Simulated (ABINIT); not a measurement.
# How the form of the self-energy moves the gap of BN (Qingsongite), part 3 of 3

How much does the gap of BN (Qingsongite) depend on the approximation to the self-energy?

ABINIT 10.8.3.22 (patched build); PBE and many-body steps on it, plane waves. Known limits of the many-body steps: not at the basis limit; coarse k mesh.

So far. Step 10 (One-shot Hartree-Fock): Against G0W0 in ABINIT (6×6×6 mesh, 39 bands, screening to 152.4 eV, Godby-Needs plasmon pole), the gap moves by +7.427 eV. Step 12 (G0W0, contour deformation): Against G0W0 in ABINIT (6×6×6 mesh, 39 bands, screening to 152.4 eV, Godby-Needs plasmon pole), the gap moves by +0.062 eV.

## 13. Screening, 6×6×6 mesh, 39 bands, screening to 152.4 eV

This step: RPA screening on PBE, plane waves, norm-conserving pseudopotentials.

run.abi

```
acell 3*1.0 Angstrom
rprim 
  -0.000000000000 1.807500000000 1.807500000000
  1.807500000000 0.000000000000 1.807500000000
  1.807500000000 1.807500000000 -0.000000000000
ntypat 2
znucl 5 7
natom 2
typat 1 2
xred 
  0.000000000000 0.000000000000 0.000000000000
  0.250000000000 0.250000000000 0.250000000000
pp_dirpath "pseudos"
pseudos "B.upf, N.upf"
ecut 36
ngkpt 6 6 6
nshiftk 1
shiftk 0 0 0
kptopt 1
chksymbreak 0
istwfk *1
occopt 1
irdwfk 1
optdriver 3
nband 39
ecuteps 5.6
inclvkb 2
awtr 1
symchi 1
gwcalctyp 1
nfreqre 0
nfreqim 16
indata_prefix "in"
outdata_prefix "out"
tmpdata_prefix "tmp"
```

Command:

```console
> abinit run.abi > log
```

Numbers of over 12 decimals in the logs are rounded to 6 here.

The program printed:

```text
.Version 10.8.3.22 of ABINIT. v10.8.2 released Aug 2026.

 Symmetries : space group F-4 3 m (#216); Bravais cF (face-center cubic)
[... echo of the input left out ...]
== DATASET  1 ==================================================================
-   mpi_nproc: 1, omp_nthreads: -1 (-1 if OMP is not activated)

--- !DatasetInfo
iteration_state: {dtset: 1, }
dimensions: {natom: 2, nkpt: 16, mband: 39, nsppol: 1, nspinor: 1, nspden: 1, mpw: 869, }
cutoff_energies: {ecut:  36.0, pawecutdg:  -1.0, }
[...]
No. of calculated frequencies >  15, stop printing
 For q-point:  0.000010 0.000020 0.000030
  dielectric constant =   4.3966
  dielectric constant without local fields =   4.7415

  Average fulfillment of the sum rule on Im[epsilon] for q-point    1 :     75.07  [%]
[... wings left out ...]
  q-point number  2        q = ( 0.166667, 0.000000, 0.000000) [r.l.u.]
--------------------------------------------------------------------------------
[... chi0 elements left out ...]
  [... further frequencies ...]

 No. of calculated frequencies >  15, stop printing
  Average fulfillment of the sum rule on Im[epsilon] for q-point    2 :     92.29  [%]

 [... 14 further q-points ...]
```

Run time: 57 s. Hardware: 1 MPI rank of Arm Neoverse N1, shared host; peak memory 0.12 GiB.

This step gave:

* ε∞ with local fields, on this mesh, along the program's q direction: 4.397
* the same without local fields: 4.742
* plasma frequency: 30.56 eV
* plane waves in the screening matrix: 59

## 14. G0W0, analytic continuation

This step: G0W0 on PBE, plane waves, norm-conserving pseudopotentials.

run.abi, as its differences from that of step 13:

```diff
@@ -23,11 +23,18 @@
 irdwfk 1
-optdriver 3
+optdriver 4
 nband 39
+gwcalctyp 1
+ecutsigx 36
+symsigma 1
+nkptgw 2
+kptgw 
+  0.0000000000 0.0000000000 0.0000000000
+  0.5000000000 0.5000000000 0.0000000000
+bdgw 
+  2 7
+  3 6
 ecuteps 5.6
-inclvkb 2
-awtr 1
-symchi 1
-gwcalctyp 1
-nfreqre 0
-nfreqim 16
+irdscr 1
+nomegasi 12
+omegasimax 25 eV
 indata_prefix "in"
```

Command:

```console
> abinit run.abi > log
```

The program printed:

```text
.Version 10.8.3.22 of ABINIT. v10.8.2 released Aug 2026.

 Symmetries : space group F-4 3 m (#216); Bravais cF (face-center cubic)
[... echo of the input left out ...]
== DATASET  1 ==================================================================
-   mpi_nproc: 1, omp_nthreads: -1 (-1 if OMP is not activated)

--- !DatasetInfo
iteration_state: {dtset: 1, }
dimensions: {natom: 2, nkpt: 16, mband: 39, nsppol: 1, nspinor: 1, nspden: 1, mpw: 869, }
cutoff_energies: {ecut:  36.0, pawecutdg:  -1.0, }
[...]
Band     E0 <VxcDFT>   SigX SigC(E0)      Z dSigC/dE  Sig(E)    E-E0       E
[...]
6   7.074 -12.695  -6.758  -4.904   0.850  -0.176 -11.820   0.876   7.950
        6   0.000   0.000   0.000  -0.007  -0.002  -0.003  -0.008  -0.008  -0.008

== END DATASET(S) ==============================================================
================================================================================

 -outvars: echo values of variables after computation  --------
           etotal      0.0000000000E+00
            nband          39
             nkpt          16
          spgroup         216
 [... the other variables as echoed above ...]

 Calculation completed.
```

The job ended after 5.8 s (1 MPI rank; peak memory 0.13 GiB).

Numbers from this step:

| Item | Value |
| --- | --- |
| G0W0 gap on the points computed | 5.953 eV |
| starting gap on the mesh | 4.535 eV |
| k of the valence top | 0, 0, 0 |
| k of the conduction bottom | 0.5, 0.5, 0 |
| least direct G0W0 gap on the computed points | 10.92 eV |

Against G0W0 in ABINIT (6×6×6 mesh, 39 bands, screening to 152.4 eV, Godby-Needs plasmon pole), the gap moves by +0.048 eV.

## 15. The runs together

Times are wall times on 1 MPI rank of Arm Neoverse N1, shared host, good to a factor of about two. A run's time includes the screening step that it read.

```csv
run,mesh,bands,screening cutoff (eV),DFT gap (eV),gap on the mesh (eV),direct (eV),ε∞ used,time
"G0W0, Godby-Needs plasmon pole",6×6×6,39,152.4,4.535,5.905,10.862,4.40,35 s
"G0W0, Hybertsen-Louie plasmon pole",6×6×6,39,152.4,4.535,5.978,11.024,4.40,36 s
"G0W0, von der Linden-Horsch plasmon pole",6×6×6,39,152.4,4.535,5.884,10.897,4.40,34 s
"G0W0, Engel-Farid plasmon pole",6×6×6,39,152.4,4.535,5.990,10.967,4.40,34 s
one-shot SEX,6×6×6,39,152.4,4.535,4.228,9.792,4.40,32 s
one-shot COHSEX,6×6×6,39,152.4,4.535,7.033,11.833,4.40,32 s
one-shot Hartree-Fock,6×6×6,-,-,4.535,13.332,19.120,-,2.8 s
"G0W0, contour deformation",6×6×6,39,152.4,4.535,5.967,10.914,4.40,42 s
"G0W0, analytic continuation",6×6×6,39,152.4,4.535,5.953,10.919,4.40,62 s
```

## 16. Summary of results

```
G0W0, Godby-Needs plasmon pole           : 5.905 eV
G0W0, Hybertsen-Louie plasmon pole       : 5.978 eV
G0W0, von der Linden-Horsch plasmon pole : 5.884 eV
G0W0, Engel-Farid plasmon pole           : 5.990 eV
one-shot SEX                             : 4.228 eV
one-shot COHSEX                          : 7.033 eV
one-shot Hartree-Fock                    : 13.332 eV
G0W0, contour deformation                : 5.967 eV
G0W0, analytic continuation              : 5.953 eV
known limits                             : not at the basis limit; coarse k mesh
```

What this shows: G0W0, Hybertsen-Louie plasmon pole: +0.073 eV against G0W0, Godby-Needs plasmon pole. G0W0, von der Linden-Horsch plasmon pole: −0.021 eV against G0W0, Godby-Needs plasmon pole. G0W0, Engel-Farid plasmon pole: +0.085 eV against G0W0, Godby-Needs plasmon pole. One-shot SEX: −1.677 eV against G0W0, Godby-Needs plasmon pole. One-shot COHSEX: +1.128 eV against G0W0, Godby-Needs plasmon pole. One-shot Hartree-Fock: +7.427 eV against G0W0, Godby-Needs plasmon pole. G0W0, contour deformation: +0.062 eV against G0W0, Godby-Needs plasmon pole. G0W0, analytic continuation: +0.048 eV against G0W0, Godby-Needs plasmon pole. Bare exchange alone opens the gap to 13.33 eV; against G0W0, correlation takes back 7.43 eV. Static COHSEX lies above G0W0: it lacks the factor Z and overstates the Coulomb hole of the filled states. Bands and cutoff are finite, so the gap is not at the basis limit. The miss can reach some tenths of an eV and take either sign; the mesh is an error of its own. In the G0W0 runs levels were corrected at 2 k points alone, so a gap called «on the mesh» is the least over those, and an edge elsewhere would be missed. The 6×6×6 mesh is coarse for this cell, which bears on the long-range parts of exchange and screening.

[Paths, hosts, dates, memory and timing lines, banners, echoed tables and standing remarks are left out of the program output.]

[Logs are printed without paths, hosts, clocks, repeated set-up lines and the standing remarks that a program may print on its own settings, such as how far it seeks lower states.]

[Runs of the session that timed out or met a known fault of the program may be left out.]

[Hosts, paths, dates, database ids (printed as entryN), source tags and the programs' standing remarks are cut or masked in the printed files.]

[G0W0 gaps are taken among the corrected bands and points alone; a level outside them can change the order at an edge.]

[Where the unnamed code stands beside ABINIT at settings called matched, ABINIT's density can come from a denser mesh and the files from another edition; pairs whose starting gaps differed by over 0.03 eV were left out, so agreement reads better than it is.]
